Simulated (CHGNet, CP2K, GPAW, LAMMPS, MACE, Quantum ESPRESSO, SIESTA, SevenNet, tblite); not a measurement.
## Running glassy 67P2O5-33MgO (mol %) (80 atoms) with GPAW

Wanted: GPAW inputs and outputs for glassy 67P2O5-33MgO (mol %) (80 atoms), checked against a plane-wave reference.

Calculated with GPAW 26.7.0; the method is named at each step.

**1. Set-up**

The cell holds 80 atoms: 20 P, 5 Mg and 55 O. Its edges and angles: a = 9.952 Å, b = 9.952 Å, c = 9.952 Å, α = 90.0°, β = 90.0°, γ = 90.0°. 80 atoms (20 P, 5 Mg, 55 O) placed at random at 2.73 g/cm³, melted at 4000 K for 10 ps at fixed volume with the Morse and Coulomb pair potential with partial charges (Pedone, Malavasi, Menziani, Cormack and Segre, J. Phys. Chem. B 110, 11780 (2006)). Quenched from 4000 K to 300 K at 25 K/ps and fixed volume, held 5 ps.

The yardstick, on the same geometry:

- method: Kohn-Sham DFT, PBE, SSSP efficiency 1.3.0 pseudopotentials, plane waves (Quantum ESPRESSO 7.5); sssp-pbe-1.3.0-efficiency, cutoffs 60/480 Ry, Γ point
- r.m.s. force component: 1.327 eV/Å
- longest force: 6.098 eV/Å
- pressure: -0.9017 GPa
- gap (highest filled to lowest empty level): 1.237 eV
- time: 2.5 min on 4 MPI ranks of Arm Neoverse V1, shared host
- CPU time: 9.9 min

**2. PBE, LCAO dzp, h 0.18 Å**

Method: Kohn-Sham DFT, PBE, PAW, atomic orbitals (dzp).

run.py reads:

```python
import numpy as np
from ase.io import read
from gpaw import GPAW, FermiDirac

atoms = read("structure.xyz")
atoms.calc = GPAW(
    mode="lcao",
    basis="dzp",
    h=0.18,
    xc="PBE",
    kpts={"size": (1, 1, 1), "gamma": True},
    occupations=FermiDirac(0.05),
    maxiter=200,
    symmetry={"point_group": False},
    txt="gpaw.txt",
)
energy = atoms.get_potential_energy(force_consistent=True)
forces = atoms.get_forces()
print(f"energy {energy:.6f} eV")
print("forces (eV/A)")
for i, (a, f) in enumerate(zip(atoms, forces)):
    print(f"{i:4d} {a.symbol:2s} {f[0]:10.5f} {f[1]:10.5f} {f[2]:10.5f}")
print(f"Fermi level {atoms.calc.get_fermi_level():.4f} eV")
for k in range(len(atoms.calc.get_ibz_k_points())):
    for s in range(atoms.calc.get_number_of_spins()):
        e = atoms.calc.get_eigenvalues(kpt=k, spin=s)
        n = np.searchsorted(e, atoms.calc.get_fermi_level())
        print(f"k {k} spin {s} levels about the Fermi level:", np.round(e[max(n - 6, 0):n], 4).tolist(), "|", np.round(e[n:n + 6], 4).tolist())
```

structure.xyz reads:

```xyz
80
Lattice="9.95170 0.00000 0.00000 0.00000 9.95170 0.00000 0.00000 0.00000 9.95170" Properties=species:S:1:pos:R:3 pbc="T T T"
P 2.82171 4.73960 3.26665
P 8.40481 2.73632 0.28532
P 0.27317 8.86687 6.49607
P 8.55806 1.61606 5.43721
P 0.94710 3.73846 5.65635
P 6.98390 4.92908 3.84773
P 7.10541 7.96216 2.96650
P 2.71433 7.24543 7.85647
P 2.53589 2.50763 8.03908
P 0.31557 0.48107 9.30653
P 0.21635 7.96295 3.52002
P 1.86385 0.31487 2.11115
P 5.58181 8.41426 5.69884
P 8.57817 6.53727 7.77875
P 4.66476 5.46856 5.96555
P 7.72013 8.46193 0.00677
P 7.07307 1.21749 2.63372
P 4.34849 2.42384 1.95451
P 3.26217 0.34960 4.96212
P 4.28062 7.12492 1.60103
Mg 0.02249 4.56375 2.78279
Mg 4.61450 4.57519 9.28872
Mg 4.94898 0.18401 8.53796
Mg 1.13061 5.04133 9.89418
Mg 6.88210 3.74532 7.44815
O 7.77944 1.93431 1.47176
O 2.22381 6.63331 9.16343
O 5.60579 1.69706 2.59371
O 4.23514 9.07734 5.29042
O 4.67591 6.29127 0.43768
O 3.75199 8.28897 8.09581
O 3.20972 1.36617 1.67567
O 4.01521 1.67597 4.98610
O 5.26664 6.96997 5.84324
O 3.75080 3.52629 2.84619
O 9.32156 1.68552 9.58269
O 9.09466 0.23874 5.81289
O 7.04202 9.68002 2.40572
O 5.95251 4.88569 4.97535
O 1.40906 1.59964 8.55050
O 0.53809 8.34032 4.98739
O 0.97338 8.85453 2.52873
O 1.93909 3.06970 6.69162
O 7.26574 6.44850 3.49713
O 5.01735 4.59589 7.15746
O 7.78024 7.47711 8.80934
O 8.38192 4.29784 4.03780
O 9.15059 7.68012 6.85334
O 1.25451 0.17485 0.56546
O 7.63057 5.65953 7.08412
O 9.87885 2.56983 5.43572
O 0.79335 1.32368 2.59948
O 6.50712 9.39530 9.70778
O 0.54396 6.51090 3.35949
O 3.65476 5.12204 4.80816
O 1.53475 7.99380 7.13398
[... 20 atom lines left out ...]
O 7.41780 3.29083 9.23926
O 3.62321 6.05740 2.60595
O 5.55315 7.60230 2.39647
O 0.39120 4.96431 6.28987
```

Launch:

```
OMP_NUM_THREADS=1 python run.py > output.txt
```

The log of the run:

```text
energy -490.402415 eV
forces (eV/A)
   0 P     2.56611    2.88934   -0.53824
   1 P     1.67774    3.55359    0.55708
   2 P     3.32200   -1.15900    0.16409
   3 P     1.99241    0.50231   -0.00340
   4 P    -1.03373    2.48252    4.03590
   5 P     1.21903   -0.90726   -4.05279
   6 P    -1.96362   -1.20000   -0.74098
   7 P     0.10004    1.27866    1.77534
   8 P    -0.64445   -1.25620    0.51339
   9 P     1.62128   -1.98520   -0.81234
  10 P     1.14740   -0.84972   -0.69748
  11 P    -2.50842    2.42050    4.34917
  12 P     0.70782    4.24962   -0.34884
  13 P     2.89619    0.25897    2.84509
  14 P    -2.23003    2.25652   -2.27039
  15 P    -2.18950    4.06917   -1.05186
  16 P    -0.02733   -0.99059    1.29958
  17 P    -1.88486   -0.19180   -2.02911
  18 P    -0.72185    3.06700    1.26826
  19 P    -0.71451    1.30548    0.84949
  20 Mg   -1.35992    0.03127    0.71591
  21 Mg   -1.65344    0.77971    1.05258
  22 Mg    0.01326   -2.83096   -0.63247
  23 Mg    0.26317    0.56282   -1.10416
[...]
72 O     0.36866   -2.88018   -2.03199
  73 O     1.90501    0.32528   -0.35682
  74 O     1.67997    0.98090   -0.41032
  75 O    -1.02224    1.43127   -0.57248
  76 O    -1.28719   -0.20283   -0.36920
  77 O    -1.03836   -1.48888    2.65812
  78 O     0.93855    1.27225    1.19735
  79 O    -0.37587    0.01423   -0.14277
Fermi level 4.2939 eV
k 0 spin 0 levels about the Fermi level: [3.3844, 3.4515, 3.5581, 3.6081, 3.6967, 3.8121] | [4.7699, 5.5977, 5.7568, 6.5103, 6.8432, 6.964]
```

gpaw.txt:

```text
Input parameters:
  mode=LCAO(),
  basis={'default': 'dzp'},
  h=0.18,
  kpts=MonkhorstPack(size=(1, 1, 1), gamma=True),
  maxiter=200,
  occupations=Occupations(name='fermi-dirac', width=0.05, fixmagmom=False),
  symmetry=Symmetry(point_group=False),
  xc=XC(name='PBE')
Unit cell  # Å
| periodic |        x |        y |        z |  lengths |    angles |
|----------|----------|----------|----------|----------|-----------|
|      yes | 9.951700 | 0.000000 | 0.000000 | 9.951700 | 90.000000 |
|      yes | 0.000000 | 9.951700 | 0.000000 | 9.951700 | 90.000000 |
|      yes | 0.000000 | 0.000000 | 9.951700 | 9.951700 | 90.000000 |
Number of symmetries: 1
Symmetry operations  # r_c * U_cc + t_c -> r_c
|   | kind |            matrix            |
|---|------|------------------------------|
| 0 |  E   |  1, 0, 0,  0, 1, 0,  0, 0, 1 |
BZ-sampling:
  Number of BZ points: 1
  Number of IBZ points: 1
  Monkhorst-Pack size: [1, 1, 1]
  Monkhorst-Pack shift: [0, 0, 0]
[... lines left out ...]
eigensolver:
density mixing:
  MSR1-Mixer
occupation numbers:
  Fermi-Dirac:
    width: 0.0500  # eV
FastPoissonSolver using
    Stencil: 6*3+1=19 point O(h^6) finite-difference Laplacian
xc functional:
  name: PBE with 2 nearest neighbor stencil
interpolation: tri-quintic # 5. degree polynomial
convergence criteria:
- Maximum [total energy] change in last 3 cyles: 0.0005 eV / valence electron
- Maximum integral of absolute [dens]ity change: 0.0001 electrons / valence electron
- Maximum integral of absolute [eigenst]ate change: 4e-08 eV^2 / valence electron
maximum number of iterations: 200
SCF iterations
|iter     |      energy | eigst |  dens |
|---------|-------------|-------|-------|
|iter:   1| -552.978480 |      c|       |
|iter:   2| -538.015711 |      c| -0.84 |
|iter:   3| -490.424387 |      c| -0.88 |
|iter:   4| -490.417942 |      c| -1.53 |
|iter:   5| -490.485761c|      c| -1.84 |
|iter:   6| -490.405123c|      c| -2.19 |
|iter:   7| -490.402992c|      c| -2.82 |
|iter:   8| -490.402373c|      c| -3.14 |
|iter:   9| -490.402341c|      c| -3.79 |
|iter:  10| -490.402337c|      c| -4.21c|
Converged in 10 steps
Energy contributions relative to reference atoms: (reference = -325553.374180)
Energy contributions:
  Kinetic:         411.068355
  Coulomb:        -276.236750
  Zero:              5.703644
  External:          0.000000
  Xc:             -630.937507
  Entropy:          -0.000157
  Spinorbit:         0.000000
  ----------------------------
  Free energy:    -490.402415
  Extrapolated:   -490.402337
dipole moment: (-68.796999, -85.899093, 23.940606)  # |e|*Ang
Fermi level: 4.294
Eigenvalues  # (at kpt = [0.000, 0.000, 0.000])
| band index |      eig [eV] | occ [0-2] |
|------------|---------------|-----------|
|          0 |       -72.580 |     2.000 |
|        ... |               |           |
|        232 |         3.185 |     2.000 |
|        233 |         3.265 |     2.000 |
[...]
|        247 |         7.794 |     0.000 |
|        ... |               |           |
|        291 |        12.223 |     0.000 |
Gap: 0.958 eV
Transition (v -> c):
  (s=0, k=0, n=239, [0.00, 0.00, 0.00]) -> (s=0, k=0, n=240, [0.00, 0.00, 0.00])
No difference between direct/indirect transitions
```

Banners, paths, timers and routine set-up lines are dropped from the logs unmarked, and long logs keep their key lines alone; longer cuts are marked.

Numbers from this run, and their distance from the reference:

* r.m.s. force component: 1.555 eV/Å
* r.m.s. difference of force components: 468.5 meV/Å
* longest difference of force vectors: 1499 meV/Å
* force difference over r.m.s. force: 35.3 %
* slope of forces against the reference's: 1.124
* correlation of force components: 0.9595
* gap (highest filled to lowest empty level): 0.9578 eV
* gap difference: -0.2796 eV

This run lies far from the reference in forces at the same functional. Basis and potentials both differ; the latter hold 480 valence electrons against the reference's 440.

Length of the force difference by element (eV/Å):

```
element  atoms  mean  most
     Mg      5  0.16  0.28
      O     55  0.86   1.5
      P     20  0.35  0.89
```

Levels nearest the highest filled one (eV from it): -0.43, -0.36, -0.25, -0.20, -0.12, 0.00, 0.96, 1.79, 1.94, 2.70, 3.03, 3.15.

Local excerpt of 9 atoms (numbers count through the whole input) about Mg24, one of the 5 Mg atoms; x, y, z are measured from there.

```
atom      x      y      z  distance (Å)  bonds     Fx     Fy  Fz (eV/Å)
Mg24   0.00   0.00   0.00          0.00      5   0.26   0.56      -1.10
 O27   1.09   1.59  -0.73          2.06      2  -1.14  -1.62       0.88
 O70  -1.59   0.82  -1.12          2.11      2   1.80  -1.05       0.80
 O64   1.42  -1.34  -0.92          2.16      3   1.11   2.64       1.57
 O66   0.71  -0.39   2.10          2.25      3  -1.87  -0.25      -1.30
 O63  -1.72  -1.23   0.94          2.31      3   0.25   0.39       0.37
Mg21  -1.11  -0.48   2.84          3.09      5  -1.36   0.03       0.72
  P8   1.58   2.20  -2.04          3.39      4   0.10   1.28       1.78
  P9   1.41  -2.53  -1.86          3.44      4  -0.64  -1.26       0.51
```

Atoms are counted from 1 here, from 0 in the log.

Forces lie 35 % from the reference's.

**3. PBE, LCAO szp(dzp), h 0.18 Å**

Method: Kohn-Sham DFT, PBE, PAW, atomic orbitals (szp(dzp)).

run.py: that of step 2 with these lines changed.

```diff
@@ -7,3 +7,3 @@
     mode="lcao",
-    basis="dzp",
+    basis="szp(dzp)",
     h=0.18,
```

structure.xyz is that of step 2.

The log of the run:

```text
energy -442.902396 eV
forces (eV/A)
   0 P     2.04301    3.93611   -0.64104
   1 P     1.83573    4.90389   -0.14396
   2 P     4.23074   -0.55469   -0.08623
   3 P     1.79916    0.43393    0.99612
   4 P    -1.30534    3.52181    4.15582
   5 P     1.35179   -1.86412   -5.08880
   6 P    -2.27120   -1.78151   -0.40096
   7 P     0.74948    1.57816    2.18896
   8 P    -0.07609   -1.59949    1.28378
   9 P     1.77793   -2.71857   -1.05369
  10 P     1.23829   -1.62234   -1.10529
  11 P    -2.91884    3.01888    5.17608
[...]
75 O    -1.18641    1.55021   -0.70277
  76 O    -1.39321   -0.29472   -0.25466
  77 O    -0.98908   -1.68439    2.71854
  78 O     1.10963    1.26405    1.12575
  79 O    -0.43125   -0.01799   -0.16358
Fermi level 4.6495 eV
k 0 spin 0 levels about the Fermi level: [3.9006, 3.966, 4.0482, 4.1081, 4.3407, 4.3848] | [4.8965, 5.8487, 5.9875, 6.5705, 7.0072, 7.2446]
```

gpaw.txt:

```text
Input parameters:
  mode=LCAO(),
  basis={'default': 'szp(dzp)'},
  h=0.18,
  kpts=MonkhorstPack(size=(1, 1, 1), gamma=True),
  maxiter=200,
  occupations=Occupations(name='fermi-dirac', width=0.05, fixmagmom=False),
  symmetry=Symmetry(point_group=False),
  xc=XC(name='PBE')
[... lines left out ...]
  Fermi-Dirac:
[... lines left out ...]
convergence criteria:
- Maximum [total energy] change in last 3 cyles: 0.0005 eV / valence electron
[... lines left out ...]
Converged in 14 steps
[... lines left out ...]
  Free energy:    -442.902396
[... lines left out ...]
Fermi level: 4.649
[... lines left out ...]
|          0 |       -73.255 |     2.000 |
|        ... |               |           |
|        232 |         3.689 |     2.000 |
|        233 |         3.768 |     2.000 |
[...]
|        247 |         7.873 |     0.000 |
|        ... |               |           |
|        291 |        12.537 |     0.000 |
Gap: 0.512 eV
Transition (v -> c):
  (s=0, k=0, n=239, [0.00, 0.00, 0.00]) -> (s=0, k=0, n=240, [0.00, 0.00, 0.00])
No difference between direct/indirect transitions
```

Compared with the plane-wave run:

- r.m.s. force component: 1.745 eV/Å
- r.m.s. difference of force components: 599.3 meV/Å
- longest difference of force vectors: 1876 meV/Å
- force difference over r.m.s. force: 45.16 %
- slope of forces against the reference's: 1.263
- correlation of force components: 0.9602
- gap (highest filled to lowest empty level): 0.5117 eV
- gap difference: -0.7257 eV

This is a coarse setting, run to see what it loses.

Against the first run (35 %), the force difference from the reference is 45 % (14 SCF steps against 10), with 730 basis functions against 1070: the smaller basis costs accuracy.

**4. PBE, grid h 0.2 Å**

Method: Kohn-Sham DFT, PBE, PAW, finite differences on a real-space grid.

run.py: that of step 3 with these lines changed.

```diff
@@ -3,2 +3,3 @@
 from gpaw import GPAW, FermiDirac
+from ase.parallel import parprint as print
 
@@ -6,5 +7,4 @@
 atoms.calc = GPAW(
-    mode="lcao",
-    basis="szp(dzp)",
-    h=0.18,
+    mode="fd",
+    h=0.2,
     xc="PBE",
@@ -14,2 +14,3 @@
     symmetry={"point_group": False},
+    nbands=286,
     txt="gpaw.txt",
```

structure.xyz is that of step 3.

Launch:

```
OMP_NUM_THREADS=1 mpirun -np 2 gpaw python run.py > output.txt
```

The log of the run:

```text
energy -558.843089 eV
forces (eV/A)
   0 P     2.45565    2.35801   -1.12552
   1 P     1.79194    3.65393    0.45930
   2 P     3.13644   -1.66299    0.45792
   3 P     1.77521    0.59012    0.27046
   4 P    -0.94130    2.38110    3.84850
   5 P     1.21868   -0.87651   -4.06082
[...]
77 O    -0.99366   -1.39374    2.38498
  78 O     0.83755    1.10712    0.92414
  79 O     0.11418   -0.86825   -0.66275
Fermi level 4.2318 eV
k 0 spin 0 levels about the Fermi level: [3.1353, 3.2178, 3.3289, 3.3855, 3.433, 3.6013] | [4.8597, 5.6565, 5.8096, 6.5783, 6.9281, 7.0554]
```

gpaw.txt:

```text
Input parameters:
  mode=FD(),
  h=0.2,
  kpts=MonkhorstPack(size=(1, 1, 1), gamma=True),
  maxiter=200,
  nbands=286,
  occupations=Occupations(name='fermi-dirac', width=0.05, fixmagmom=False),
[... lines left out ...]
  Converge bands: occupied
[... lines left out ...]
  Fermi-Dirac:
[... lines left out ...]
convergence criteria:
- Maximum [total energy] change in last 3 cyles: 0.0005 eV / valence electron
[... lines left out ...]
Converged in 22 steps
[... lines left out ...]
  Free energy:    -558.843089
[... lines left out ...]
Fermi level: 4.232
[... lines left out ...]
|        ... |               |           |
|        232 |         2.949 |     2.000 |
|        233 |         3.018 |     2.000 |
[...]
|        247 |         7.848 |     0.000 |
|        ... |               |           |
|        285 |        11.849 |     0.000 |
Gap: 1.258 eV
Transition (v -> c):
  (s=0, k=0, n=239, [0.00, 0.00, 0.00]) -> (s=0, k=0, n=240, [0.00, 0.00, 0.00])
No difference between direct/indirect transitions
```

Numbers from this run, and their distance from the reference:

- r.m.s. force component: 1.359 eV/Å
- r.m.s. difference of force components: 80.47 meV/Å
- longest difference of force vectors: 336.4 meV/Å
- force difference over r.m.s. force: 6.063 %
- slope of forces against the reference's: 1.023
- correlation of force components: 0.9985
- gap (highest filled to lowest empty level): 1.258 eV
- gap difference: 0.021 eV

Against the first run (35 %), the force difference from the reference is 6.1 % (22 SCF steps against 10).

The forces add up to 1.1 eV/Å instead of zero, usually a sign of too coarse a grid.

**5. PBE, LCAO sz(dzp), h 0.18 Å**

Method: Kohn-Sham DFT, PBE, PAW, atomic orbitals (sz(dzp)).

run.py: that of step 4 with these lines changed.

```diff
@@ -3,3 +3,2 @@
 from gpaw import GPAW, FermiDirac
-from ase.parallel import parprint as print
 
@@ -7,4 +6,5 @@
 atoms.calc = GPAW(
-    mode="fd",
-    h=0.2,
+    mode="lcao",
+    basis="sz(dzp)",
+    h=0.18,
     xc="PBE",
@@ -14,3 +14,2 @@
     symmetry={"point_group": False},
-    nbands=286,
     txt="gpaw.txt",
```

structure.xyz is that of step 4.

Launch:

```
OMP_NUM_THREADS=1 python run.py > output.txt
```

The log of the run:

```text
energy -279.193993 eV
forces (eV/A)
   0 P     3.10724    4.87363    3.36090
   1 P     0.95246    2.69581    0.68375
   2 P     3.97361    1.69880   -1.28517
   3 P     2.95865    0.37390   -2.21148
   4 P     0.29249    0.00890    2.32982
   5 P     1.20608    0.80472   -0.99910
   6 P    -1.73853    0.24194   -1.06787
   7 P    -1.65202    0.66911    0.22915
   8 P    -0.43774   -1.97604   -1.58516
   9 P     1.71404   -2.87899   -2.09364
  10 P     1.06755    0.14632   -0.45575
  11 P     2.44258   -2.26818    1.50946
  12 P     0.76769    2.94838   -0.94491
  13 P     3.53260    1.99217    1.14784
  14 P    -2.59808    2.97111   -2.64254
  15 P    -2.05322    3.94460   -0.73459
  16 P     0.43407    0.32885    2.25631
  17 P    -1.64403   -0.81721    0.46359
  18 P     0.02875    0.31891    1.23870
  19 P    -0.26832    0.88575    2.03805
  20 Mg   -1.23722   -0.12733    0.82902
  21 Mg   -1.49120    0.66708    1.29195
  22 Mg    0.09947   -3.06757   -0.86383
  23 Mg    0.21257    0.84220   -1.20873
[...]
72 O     1.26348   -5.24581   -3.69553
  73 O     7.10280   -3.48145   -0.19483
  74 O     2.68888    1.81159   -1.63109
  75 O    -5.38317    7.47116   -1.32856
  76 O    -5.29542    2.18662   -4.87564
  77 O    -0.86724   -1.69045    3.21164
  78 O     1.91499    1.70279    2.19607
  79 O    -3.54387    6.72982    3.55051
Fermi level 5.1232 eV
k 0 spin 0 levels about the Fermi level: [4.6495, 4.6881, 4.8178, 4.8709, 4.9052, 4.9663] | [5.2582, 6.5828, 6.697, 7.1035, 7.6543, 8.1347]
```

gpaw.txt:

```text
Input parameters:
  mode=LCAO(),
  basis={'default': 'sz(dzp)'},
  h=0.18,
  kpts=MonkhorstPack(size=(1, 1, 1), gamma=True),
  maxiter=200,
  occupations=Occupations(name='fermi-dirac', width=0.05, fixmagmom=False),
  symmetry=Symmetry(point_group=False),
  xc=XC(name='PBE')
Unit cell  # Å
| periodic |        x |        y |        z |  lengths |    angles |
[... lines left out ...]
  Fermi-Dirac:
[... lines left out ...]
convergence criteria:
- Maximum [total energy] change in last 3 cyles: 0.0005 eV / valence electron
[... lines left out ...]
Converged in 18 steps
[... lines left out ...]
  Free energy:    -279.193993
  Extrapolated:   -279.167320
dipole moment: (-69.969363, -89.542517, 23.643624)  # |e|*Ang
Fermi level: 5.123
Eigenvalues  # (at kpt = [0.000, 0.000, 0.000])
| band index |      eig [eV] | occ [0-2] |
|------------|---------------|-----------|
|          0 |       -71.701 |     2.000 |
|        ... |               |           |
|        232 |         4.543 |     2.000 |
|        233 |         4.643 |     2.000 |
[...]
|        247 |         8.555 |     0.000 |
|        ... |               |           |
|        291 |        14.065 |     0.000 |
Gap: 0.292 eV
Transition (v -> c):
  (s=0, k=0, n=239, [0.00, 0.00, 0.00]) -> (s=0, k=0, n=240, [0.00, 0.00, 0.00])
No difference between direct/indirect transitions
```

Against the reference:

```yaml
r_m_s_force_component: 3.294 eV/Å
r_m_s_difference_of_force_components: 2840 meV/Å
longest_difference_of_force_vectors: 9489 meV/Å
force_difference_over_r_m_s_force: 213.9 %
slope_of_forces_against_the_reference_s: 1.291
correlation_of_force_components: 0.5202
spacing_of_highest_filled_and_lowest_empty_level: 0.2919 eV
gap_difference: -0.9455 eV
```

This is a coarse setting, run to see what it loses.

Against the first run (35 %), the force difference from the reference is 214 % (18 SCF steps against 10), with 340 basis functions against 1070: the smaller basis costs accuracy.

(Part 1 of 2 ends here.)

[Also dropped from logs without a mark: logging warnings of Python, and SIESTA's first energy breakdown and zero terms.]

[Logs are printed without paths, hosts, clocks, repeated set-up lines and the standing remarks that a program may print on its own settings, such as how far it seeks lower states.]

[Hosts, paths, dates, database ids (printed as entryN), source tags and the programs' standing remarks are cut or masked in the printed files.]
